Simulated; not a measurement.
# The substitutional impurity Cu_Al in AlN (P6_3mc) at charge −2, part 2 of 2

How does the lattice of AlN (P6_3mc) respond to Cu_Al at charge −2, and which states lie at the filling edge? The model is a cell of 72 host atoms with 1 Al taken out and 1 Cu put in.

Plane-wave PAW DFT, r2SCAN; relaxation and single points of a defect supercell at fixed charge in a uniform background.

So far: The starting structure; Relaxation, r2SCAN.

**3. Single point**

Level of this step: plane-wave PAW DFT, r2SCAN; single point of a charged defect supercell on the structure relaxed with r2SCAN; PAW set soft_1.

The relaxed structure is kept and the sampling changed to a 2×2×2 shifted mesh. This run also reports how far each state near the gap is spread.

The sampling is now a 2×2×2 shifted mesh.

qm2.point/input.yaml reads:

```yaml
crystal:
  checkpoint: "../qm2.relax.run"
  host: checkpoint
total_charge: -2
basis:
  ecutwfc: 500
  xc_grid: 2
hamiltonian:
  xc: r2scan
  pseudopotentials: { kind: paw, paw: { folder: soft_1 } }
kpoints:
  mp_grid: { grid: [2, 2, 2], shift: [0.5, 0.5, 0.5] }
scf:
  occupations: { method: fermi_dirac, width: 0.01 }
  max_iter: 60
output:
  forces: true
  eigenvalues: true
  charged_corrections:
    epsilon: [4.49, 4.49, 4.72]
    static_epsilon: [8.15, 8.15, 9.65]
    defect_position: [0.444444, 0.555556, 0.499602]
  eigenstates: { localisation: true }
  populations: true
checkpoint:
  read: "../qm2.relax.run"
  write: "../qm2.point.run"
  compress: false
  write_wavefunctions: false
  write_every: 100000
```

The run is started by

```console
$ dft run input.yaml --threads 4 --pin off --max-ram 15073MiB --backend cpu --events-out ev --progress --plain --runs-dir out
```

Numbers of over 12 decimals in the logs are rounded to 6 here.

Log:

```text
[...]
crystal.checkpoint: the structure is that of <dir>, a `relax` run, at its step 7: its result, under r2scan at a charge of -2 e; 72 atoms read, 0 with a starting moment; crystal.structure_sha256 for this input is
[...]
Crystal: 72 atoms, lattice volume = 748.907 Å³
Basis set: ecut = 500 eV, 18913 PW (Γ), exchange–correlation on 144×144×150 points (8 copies of the dense FFT grid, shifted against one another)
Bands: 225, of which v1, the nominal top of the filled ones, is band 153 counted from 1 (152 counted from 0)
Symmetry: 1 space group operations
[...]
k-points: 4 of 8 (time reversal used)
[...]
Stability of the state it starts from, as read at its close in the unpolarized treatment: not read negative (Ritz values of 1 − χ₀K, real part plus size of imaginary part, from 1.0 to 1.5, by its mixing steps under no symmetry)
[...]
SCF iter   7: F=-39492.589192 eV  HF=-39492.589192 eV  |F-HF|=1.69e-8  |Δ(HF+E_count)|=   4.08e-8  Δρ=3.00e-6  dr2=4.74e-8  dr2_τ=3.87e-9  ethr=3.27e-11  ⟨swp⟩=7.0  Hψ=3267  notcnv=0
SCF 1 converged in 7 iterations: F = -39492.589192 eV  dr2 = 4.74e-8
[...]
SCF converged after 7 iterations
Free energy (F): -39492.589192 eV
[...]
Internal energy: -39492.589192 eV  (E = F + TS)
E sigma→0 (E₀):  -39492.589192 eV
Fermi energy:    11.018646 eV
[...]
--- Forces (eV/Å), atoms counted from 1 ---
  atom   1  Al     0.02509445    -0.01718030    -0.02473119
  atom   2  Al    -0.02837112     0.00721614    -0.01949644
  [... 6 atoms left out ...]
  atom   9  Al     0.01913545    -0.01339516    -0.01158615
  [... 1 atom left out ...]
  atom  11  N     -0.02771341    -0.00034701    -0.02319468
  [... 1 atom left out ...]
  atom  13  Al     0.03240791    -0.00407044    -0.01822846
  [... 19 atoms left out ...]
  atom  33  Al     0.02882108    -0.01501803    -0.01826215
  atom  34  Cu     0.03696586    -0.02629599     0.01711175
  atom  35  N      0.06757545    -0.03845226     0.02337877
  [... 1 atom left out ...]
  atom  37  Al     0.02743832    -0.01363470    -0.02007037
  [... 2 atoms left out ...]
  atom  40  N     -0.04916769     0.03347356     0.07308068
  atom  41  Al     0.02146495    -0.00877328    -0.01064216
  [... 1 atom left out ...]
  atom  43  N     -0.01387396     0.02721782    -0.01982087
  [... 29 atoms left out ...]
  max |Σ_I F_I| component: 1.87e-2 eV/Å
[...]
F Makov-Payne    = n/a  (the rows are of the electrons' constant alone; dft place-levels tells what screens the charge)
[...]
--- Band table (eV) ---
[...]
[... further k-points left out ...]
--- Löwdin populations: 72 sites ---
  site symbol       q [e]
     0     Al      1.8830
     1     Al      1.9033
  [... 6 atoms left out ...]
     8     Al      1.8967
  [... 1 atom left out ...]
    10      N      6.1362
  [... 1 atom left out ...]
    12     Al      1.8972
  [... 19 atoms left out ...]
    32     Al      1.8969
    33     Cu     18.1591
    34      N      6.1361
  [... 1 atom left out ...]
    36     Al      1.8955
  [... 2 atoms left out ...]
    39      N      6.1291
    40     Al      1.8966
  [... 1 atom left out ...]
    42      N      6.1362
  [... 29 atoms left out ...]
  spilling = 0.008549 (of n_electrons = 306.000000)
```

The job ended after 51 s (4 threads of Intel Xeon Platinum 8375C at 2.90GHz (Ice Lake), shared host; peak memory 4.2 GiB; 3.1 min of CPU time).

The column dr2 measures how far the density is from self-consistency, as an energy; F and HF (Harris–Foulkes) agree once it is small.

Under r2SCAN at a 2×2×2 shifted mesh the largest force component on this structure is 0.07 eV/Å.

From eigenstates.tsv, first k-point; energies on the run's zero. The participation number counts the atoms that a state is spread over, of 72; bands count from 0.

```tsv
spin	band	energy (eV)	occupation	participation	largest share on	share
both	147	6.829	2.00	16.9	Cu34	0.13
both	148	8.887	2.00	1.3	Cu34	0.88
both	149	8.903	2.00	1.3	Cu34	0.87
both	150	9.405	2.00	1.8	Cu34	0.74
both	151	9.472	2.00	2.0	Cu34	0.70
both	152	9.520	2.00	1.9	Cu34	0.72
both	153	12.901	0.00	63.3	Al22	0.03
both	154	12.953	0.00	63.0	Al70	0.03
both	155	13.064	0.00	67.6	N63	0.02
both	156	13.163	0.00	61.5	Al22	0.03
both	157	13.249	0.00	60.0	Al29	0.03
```

Under r2SCAN at the first k-point of a 2×2×2 shifted mesh, the highest filled state is spread over 2 of 72 atoms, and the lowest empty one, 3.38 eV above it, is spread over 63 of 72 atoms.

Löwdin populations of the atoms near the centre, and their excess over far atoms of the same element, which can also hold differences between inequivalent host sites (the log counts sites from 0):

```tsv
atom	distance from the centre (Å)	electrons	excess
Cu34	0.10	18.159	-
N35	2.03	6.136	0.054
N11	2.05	6.136	0.054
N43	2.05	6.136	0.054
N40	2.14	6.129	0.047
Al33	3.05	1.897	0.017
Al9	3.05	1.897	0.016
Al13	3.05	1.897	0.017
```

From the caveats of place-levels on the r2SCAN run of this state at a 2×2×2 shifted mesh, each cut to its opening words:

- charge −2: it parts from the run that its charge is read beside by 2 carriers, of which the mean alone is read, by its potential at epsilon [4.49, 4.49, 4.72], taken for [...]

**4. Outcome**

```
charge                                                                 : −2
total moment                                                           : none, the run has no spin polarisation
energy gained in the first finished relaxation of this state as set up : 3.41 eV, from the randomly displaced start
largest displacement from the ideal sites                              : 0.24 Å
neighbours of Cu34                                                     : N 2.05, N 2.07, N 2.07, N 2.09, Al 2.97, Al 2.98, Al 3.00 Å
correction by place-levels, image charge and alignment (r2SCAN)        : 0.86 eV
move of Cu34 off its site                                              : 0.10 Å
highest filled state at the first k-point                              : spread over 2 of 72 atoms
lowest empty state at the first k-point                                : 3.38 eV above it, spread over 63 of 72 atoms
```

What this shows: At charge −2 the cell relaxes by 3.41 eV from its start (a figure that depends in part on that start) in its first finished relaxation; after the last one (r2SCAN) atoms stand up to 0.24 Å from the ideal sites; at the first k-point the highest filled state is spread over 2 of 72 atoms and the lowest empty one lies 3.38 eV above it. place-levels (r2SCAN) holds charge −2 at 0 μB, and puts (−1/−2) at 2.95 eV above the valence top, with a gap of 4.88 eV. The energy fell by 3.408 eV from the randomly displaced start; against the sites as typed, N40 ends farthest off, by 0.24 Å, once the mean shift is taken out. Against a neutral run at the same places, place-levels reads the difference in charge as narrow (1.22 Å where it is widest against the cell, wide from 1.40 Å); the carrier so read can be that of either run. Keep in mind: r2SCAN makes the gap too small and tends to spread out bound carriers.

[Logs are printed without paths, hosts, clocks, repeated set-up lines and the standing remarks that a program may print on its own settings, such as how far it seeks lower states.]

[Hosts, paths, dates, database ids (printed as entryN), source tags and the programs' standing remarks are cut or masked in the printed files.]

[A defect's name tells the site on which it was built; relaxed atoms can leave that site.]

[For some hosts the program warned that the k-mesh of the response run may be too coarse for force constants and the static dielectric constant; such warnings are not shown here.]
